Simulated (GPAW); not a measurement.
# Ca2RuO4 (Cmce): the O K absorption edge

What does one-electron theory with a core hole give for the O K edge of Ca2RuO4 (Cmce)?

Program: GPAW 26.7.0. Level of theory: X-ray absorption from dipole matrix elements to empty bands, plane-wave PAW LDA. Results are calculated unless marked as measured.

**1. Starting point**

The structure is orthorhombic, space group Cmce (No. 64). The conventional cell has a = 12.610 Å, b = 5.335 Å, c = 5.338 Å, α = 90.00°, β = 90.00°, γ = 90.00°. Ru has 6 O at 1.96 to 2.09 Å nearest. Nearest to Ca lie 7 O at 2.28 to 2.67 Å. O has 2 Ru at 1.96 Å and 2 Ca at 2.37 Å nearest. O has 1 Ru at 2.09 Å and 5 Ca at 2.28 to 2.67 Å nearest. Farther neighbours and most contacts between anions are not listed.

As a file:

```
Ru Ca O
1.0
     6.30482   -2.66757    0.00000
     6.30482    2.66757    0.00000
     0.00000    0.00000    5.33842
Ru Ca O
2 4 8
Direct
  0.50000 0.50000 0.50000
  0.00000 0.00000 0.00000
  0.34638 0.34638 0.00000
  0.15362 0.15362 0.50000
  0.84638 0.84638 0.50000
  0.65362 0.65362 0.00000
  0.68112 0.31888 0.81870
  0.81888 0.18112 0.31870
  0.31888 0.68112 0.18130
  0.18112 0.81888 0.68130
  0.83406 0.83406 0.00000
  0.66594 0.66594 0.50000
  0.16594 0.16594 0.00000
  0.33406 0.33406 0.50000
```

**2. Ground state of the crystal**

A plain self-consistent run shows whether there is a gap, which decides the set-up of the core-hole run.

Contents of scf.py:

```python
import numpy as np
from ase import Atoms
from ase.parallel import parprint, paropen
from gpaw import GPAW, PW, FermiDirac, Mixer, MixerDif, setup_paths
from gpaw.test import gen
setup_paths.insert(0, '.')
gen('O', name='nch1s', xcname='LDA', corehole=(1, 0, 0), write_xml=True)
from gpaw.mpi import world
world.barrier()

atoms = Atoms('Ru2Ca4O8',
    cell=[[6.304823, -2.667566, 0],
     [6.304823, 2.667566, 0],
     [0, 0, 5.338418]],
    scaled_positions=[[0.5, 0.5, 0.5],
     [0, 0, 0],
     [0.346378, 0.346378, 0],
     [0.153622, 0.153622, 0.5],
     [0.846378, 0.846378, 0.5],
     [0.653622, 0.653622, 0],
     [0.681119, 0.318881, 0.818696],
     [0.818881, 0.181119, 0.318696],
     [0.318881, 0.681119, 0.181304],
     [0.181119, 0.818881, 0.681304],
     [0.834062, 0.834062, 0],
     [0.665938, 0.665938, 0.5],
     [0.165938, 0.165938, 0],
     [0.334062, 0.334062, 0.5]],
    pbc=True)
atoms.calc = calc = GPAW(legacy_gpaw=True, mode=PW(500, force_complex_dtype=True), xc='LDA', setups={6: 'nch1s'},
    kpts={'size': (4, 4, 4), 'gamma': True}, occupations=FermiDirac(0.05),
    charge=0, mixer=Mixer(0.1, 5, 50), maxiter=150,
    convergence={'density': 0.0001, 'eigenstates': 1e-6}, txt='scf.txt')
energy = atoms.get_potential_energy() + calc.get_reference_energy()
ef = calc.get_fermi_level()
out = dict(energy=energy, fermi=ef, forces=atoms.get_forces().tolist())
parprint(f'all-electron energy {energy:.4f} eV, Fermi level {ef:.4f} eV')
ev = np.array([[calc.get_eigenvalues(k, s) for k in range(len(calc.get_ibz_k_points()))] for s in range(calc.get_number_of_spins())])
out['homo'], out['lumo'], out['counts'] = ev[ev < ef].max(), ev[ev > ef].min(), sorted(set((ev < ef).sum((0, 2)).tolist()))
out['filled'] = (ev[:, 0] < ef).sum(1).tolist()
import json
with paropen('out.json', 'w') as f:
    json.dump(out, f)
```

Run with:

```console
$ OMP_NUM_THREADS=1 mpirun -n 4 gpaw python scf.py
```

Numbers of over 12 decimals in the logs are rounded to 6 here.

Output:

```text
Input parameters:
  convergence: {density: 0.0001,
                eigenstates: 1e-06}
  kpts: {gamma: True,
         size: (4, 4, 4)}
  maxiter: 150
  mixer: {backend: pulay,
          beta: 0.1,
          method: separate,
          nmaxold: 5,
          weight: 50}
  mode: {ecut: 500.0,
         force_complex_dtype: True,
         name: pw}
  occupations: {fixmagmom: False,
                name: fermi-dirac,
                width: 0.05}
  setups: {6: nch1s}

Initialize ...

[... PAW data sets ...]

Reference energy: -336335.745875  # eV

Spin-paired calculation

[... convergence settings ...]
Symmetries present (total): 2
  [... symmetry matrices ...]

64 k-points: 4 x 4 x 4 Monkhorst-Pack grid + [1/8,1/8,1/8]
24 k-points in the irreducible part of the Brillouin zone
       k-points in crystal coordinates                weights
   0:     0.00000000    0.00000000    0.00000000          1/64
   1:     0.00000000    0.00000000    0.25000000          2/64
   2:     0.00000000    0.00000000    0.50000000          1/64
   3:     0.25000000   -0.25000000   -0.25000000          2/64
   4:     0.25000000   -0.25000000    0.00000000          2/64
   5:     0.25000000   -0.25000000    0.25000000          2/64
   6:     0.25000000   -0.25000000    0.50000000          2/64
   7:     0.25000000    0.00000000   -0.25000000          4/64
   8:     0.25000000    0.00000000    0.00000000          4/64
   9:     0.25000000    0.00000000    0.25000000          4/64
          ...
  23:     0.50000000    0.50000000    0.50000000          1/64

Wave functions: Plane wave expansion
  Cutoff energy: 500.000 eV
  Number of coefficients (min, max): 4524, 4580
  Pulay-stress correction: 0.000000 eV/Ang^3 (de/decut=0.000000)
  Using FFTW library
  Wavefunction extrapolation:
    Improved wavefunction reuse through dual PAW basis

Occupation numbers: Fermi-Dirac:
  width: 0.0500  # eV

Eigensolver
   Davidson(niter=2)

Densities:
  Coarse grid: 36*36*28 grid
  Fine grid: 72*72*56 grid
  Total Charge: 0.000000

Density mixing:
  Method: separate
  Backend: pulay
  Linear mixing parameter: 0.1
  old densities: 5
  Width of damping distribution: 1.1
  Damping of long wavelength oscillations: 50

[... Hamiltonian set-up ...]
Number of atoms: 14
Number of atomic orbitals: 78
Number of bands in calculation: 76
Number of valence electrons: 120
Bands to converge: occupied

... initialized

Initializing position-dependent things.

Density initialized from atomic densities
Creating initial wave functions:
  76 bands from LCAO basis set

                         O
                       O
             Ca    O    Ru   O     Ca
                         O
                       O
        Ru    O    Ca        Ca   O

Atomic positions and initial magnetic moments

Positions:
   0 Ru     6.304823    0.000000    2.669209    ( 0.0000,  0.0000,  0.0000)
   1 Ru     0.000000    0.000000    0.000000    ( 0.0000,  0.0000,  0.0000)
   2 Ca     4.367704   -0.000000    0.000000    ( 0.0000,  0.0000,  0.0000)
   3 Ca     1.937119   -0.000000    2.669209    ( 0.0000,  0.0000,  0.0000)
   4 Ca    10.672527   -0.000000    2.669209    ( 0.0000,  0.0000,  0.0000)
   5 Ca     8.241942    0.000000    0.000000    ( 0.0000,  0.0000,  0.0000)
   6 O      6.304823   -0.966294    4.370541    ( 0.0000,  0.0000,  0.0000)
[...]
11 O      8.397242   -0.000000    2.669209    ( 0.0000,  0.0000,  0.0000)
  12 O      2.092419    0.000000    0.000000    ( 0.0000,  0.0000,  0.0000)
  13 O      4.212404   -0.000000    2.669209    ( 0.0000,  0.0000,  0.0000)

Unit cell:
           periodic     x           y           z      points  spacing
  1. axis:    yes    6.304823   -2.667566    0.000000    36     0.1365
  2. axis:    yes    6.304823    2.667566    0.000000    36     0.1365
  3. axis:    yes    0.000000    0.000000    5.338418    28     0.1907

  Lengths:   6.845926   6.845926   5.338418
  Angles:   90.000000  90.000000  45.866373

Effective grid spacing dv^(1/3) = 0.1704

iter:   1  -121.481409
iter:   2  -112.431983   -0.61  -1.03
iter:   3  -106.857804   -0.64  -1.17
iter:   4  -106.853617   -1.91  -1.48
iter:   5  -106.974625   -2.03  -1.50
iter:   6  -106.590442   -1.85  -1.85
iter:   7  -106.590021   -3.02  -2.45
iter:   8  -106.574092c  -3.66  -2.43
iter:   9  -106.566965c  -3.87  -2.70
iter:  10  -106.566006c  -4.52  -2.99
iter:  11  -106.565883c  -4.22  -3.16
iter:  12  -106.565503c  -5.35  -3.43
iter:  13  -106.565476c  -5.82  -3.86
iter:  14  -106.565448c  -6.93c -4.05c

Converged after 14 iterations.

Dipole moment: (-0.000000, -0.000000, 0.000000) |e|*Ang

Energy contributions relative to reference atoms: (reference = -336335.745875)

Kinetic:        +24.773806
Potential:      -27.713176
External:        +0.000000
XC:            -100.256921
Entropy (-ST):   -0.093468
Local:           -3.322423
SIC:             +0.000000
--------------------------
Free energy:   -106.612182
Extrapolated:  -106.565448

Showing only first 2 kpts
 Kpt  Band  Eigenvalues  Occupancy
  0    58      5.64422    2.00000
  0    59      6.09260    1.99990
  0    60      7.04475    0.00020
  0    61      7.10144    0.00007

  1    58      5.71509    2.00000
  1    59      6.70083    0.18065
  1    60      6.79536    0.02954
  1    61      6.84720    0.01057

Fermi level: 6.58534

No gap
No difference between direct/indirect transitions

Forces in eV/Ang:
  0 Ru    0.00000   -0.00000   -0.00000
  1 Ru    0.00000   -0.00000    0.00000
  2 Ca    0.15722    0.00000    0.00000
  3 Ca   -0.15722    0.00000   -0.00000
  4 Ca    0.15722    0.00000   -0.00000
  5 Ca   -0.15722    0.00000    0.00000
  6 O     0.00000   -0.35183   -0.33675
[...]
11 O    -0.46305    0.00000   -0.00000
 12 O    -0.46306   -0.00000    0.00000
 13 O     0.46305    0.00000   -0.00000
Scalar-relativistic atomic LDA calculation for O (Oxygen, Z=8)
Core hole in 1s state (1s occupation: 2.0)
300 radial gridpoints.
|------------------------------------------------|
|------------------------------------------------|
[... the atom generator's iteration count ...]

Energy contributions:
-------------------------
Kinetic:      +74.266897
XC:            -7.772280
Potential:   -141.018865
-------------------------
Total:        -74.524248

state      eigenvalue         ekin         rmax
-----------------------------------------------
1s^2.0 :   -18.772897    28.821965        0.130
2s^2.0 :    -0.872866     3.204810        0.874
2p^4.0 :    -0.337925     2.553337        0.813
-----------------------------------------------
(units: Bohr and Hartree)

Generating PAW setup
Kinetic energy of the core from tauc = 57.689706
Cutoffs:
rc(s)=1.300
rc(p)=1.130
rc(d)=1.170
rc(vbar)=1.300
rc(comp)=1.260
rc(nct)=1.300

Kinetic energy of the core states: 57.643930
Charge: 0.0
Core electrons: 2.0
Valence electrons: 6.0
Pseudo-core charge: 0.000776
Shape function alpha=6.299
Pseudo-electron charge 5.666261
state    eigenvalue         norm
--------------------------------
2s(2) :    -0.872866     1.079797
*s    :     0.127134
2p(4) :    -0.337925     0.876472
*p    :     0.662075
*d    :     0.000000
--------------------------------

Diagonalizing with gridspacing h=0.050

state   all-electron     PAW
-------------------------------
2s:      -0.872866    -0.873954
2p:      -0.337925    -0.341740
*d:                    0.050276
*f:                    0.077289
-------------------------------
all-electron energy -336442.3113 eV, Fermi level 6.5853 eV
```

It took 45 s on 4 MPI ranks of Intel Xeon Platinum 8488C (Sapphire Rapids), shared host; peak memory 0.33 GiB; 3 min of CPU time.

The mesh shows no gap, so the system is treated as a metal and the core electron is put at the Fermi level (neutral cell).

**3. Reference energy of the cell**

The photon energy needs a difference of total energies, so the cell and mesh of the coming hole run are first run without a hole.

This run holds the same structure in another cell (a 6.846 → 5.335 Å, b 6.846 → 5.338 Å, c 5.338 → 6.846 Å, β 90.0 → 112.9°, γ 45.9 → 90.0°).

Contents of scf.py:

```python
import numpy as np
from ase import Atoms
from ase.parallel import parprint, paropen
from gpaw import GPAW, PW, FermiDirac, Mixer, MixerDif, setup_paths
from gpaw.test import gen
setup_paths.insert(0, '.')
gen('O', name='nch1s', xcname='LDA', corehole=(1, 0, 0), write_xml=True)
from gpaw.mpi import world
world.barrier()

atoms = Atoms('Ru2Ca4O8',
    cell=[[0, 5.335132, 0],
     [0, 0, 5.338418],
     [6.304823, -2.667566, 0]],
    scaled_positions=[[0.5, 0.5, 0],
     [0, 0, 0],
     [0.346378, 0, 0.692756],
     [0.153622, 0.5, 0.307244],
     [0.846378, 0.5, 0.692756],
     [0.653622, 0, 0.307244],
     [0.318881, 0.818696, 0],
     [0.181119, 0.318696, 0],
     [0.681119, 0.181304, 0],
     [0.818881, 0.681304, 0],
     [0.834062, 0, 0.668124],
     [0.665938, 0.5, 0.331876],
     [0.165938, 0, 0.331876],
     [0.334062, 0.5, 0.668124]],
    pbc=True)
atoms.calc = calc = GPAW(legacy_gpaw=True, mode=PW(500, force_complex_dtype=True), xc='LDA', setups={6: 'nch1s'},
    kpts={'size': (4, 3, 4), 'gamma': True}, occupations=FermiDirac(0.1),
    charge=0, mixer=Mixer(0.1, 5, 50), maxiter=150,
    convergence={'density': 0.0001, 'eigenstates': 1e-6}, txt='scf.txt')
energy = atoms.get_potential_energy() + calc.get_reference_energy()
ef = calc.get_fermi_level()
out = dict(energy=energy, fermi=ef, forces=atoms.get_forces().tolist())
parprint(f'all-electron energy {energy:.4f} eV, Fermi level {ef:.4f} eV')
ev = np.array([[calc.get_eigenvalues(k, s) for k in range(len(calc.get_ibz_k_points()))] for s in range(calc.get_number_of_spins())])
out['homo'], out['lumo'], out['counts'] = ev[ev < ef].max(), ev[ev > ef].min(), sorted(set((ev < ef).sum((0, 2)).tolist()))
out['filled'] = (ev[:, 0] < ef).sum(1).tolist()
import json
with paropen('out.json', 'w') as f:
    json.dump(out, f)
```

Output:

```text
Input parameters:
  convergence: {density: 0.0001,
                eigenstates: 1e-06}
  kpts: {gamma: True,
         size: (4, 3, 4)}
  maxiter: 150
  mixer: {backend: pulay,
          beta: 0.1,
          method: separate,
          nmaxold: 5,
          weight: 50}
  mode: {ecut: 500.0,
         force_complex_dtype: True,
         name: pw}
  occupations: {fixmagmom: False,
                name: fermi-dirac,
[...]
<dir> UserWarning: Initial realspace grid (28,28,36) inconsistent with symmetries.
  warnings.warn(
<dir> UserWarning: Using symmetrized grid: (36,28,36).

  warnings.warn('Using symmetrized grid: ({},{},{}).\n'.format(*N_c))
<dir> UserWarning: Initial realspace grid (28,28,36) inconsistent with symmetries.
  warnings.warn(
<dir> UserWarning: Using symmetrized grid: (36,28,36).

  warnings.warn('Using symmetrized grid: ({},{},{}).\n'.format(*N_c))
all-electron energy -336442.3506 eV, Fermi level 6.5702 eV
[key lines of the parts left out:]
Converged after 16 iterations.
Dipole moment: (-0.000000, -0.000000, 0.000000) |e|*Ang
Free energy:   -106.748834
Fermi level: 6.57018
```

Wall time 41 s (4 MPI ranks); peak memory 0.31 GiB.

Reference energy: -336442.351 eV with the cores included.

(Part 1 of 3 ends here.)

[Banner, clock and machine lines of the logs are left out without a mark of their own.]

[Logs are printed without paths, hosts, clocks, repeated set-up lines and the standing remarks that a program may print on its own settings, such as how far it seeks lower states.]

[Hosts, paths, dates, database ids (printed as entryN), source tags and the programs' standing remarks are cut or masked in the printed files.]

[Lists of maxima count a maximum above −3 eV only where it reaches 4 % of the highest in the window and stands out from its surroundings by 2 % of it (1.5 % where it reaches 55 %); shoulders and weaker maxima are passed over, and of the rest the first, up to two pre-edge ones and the few strongest are named.]
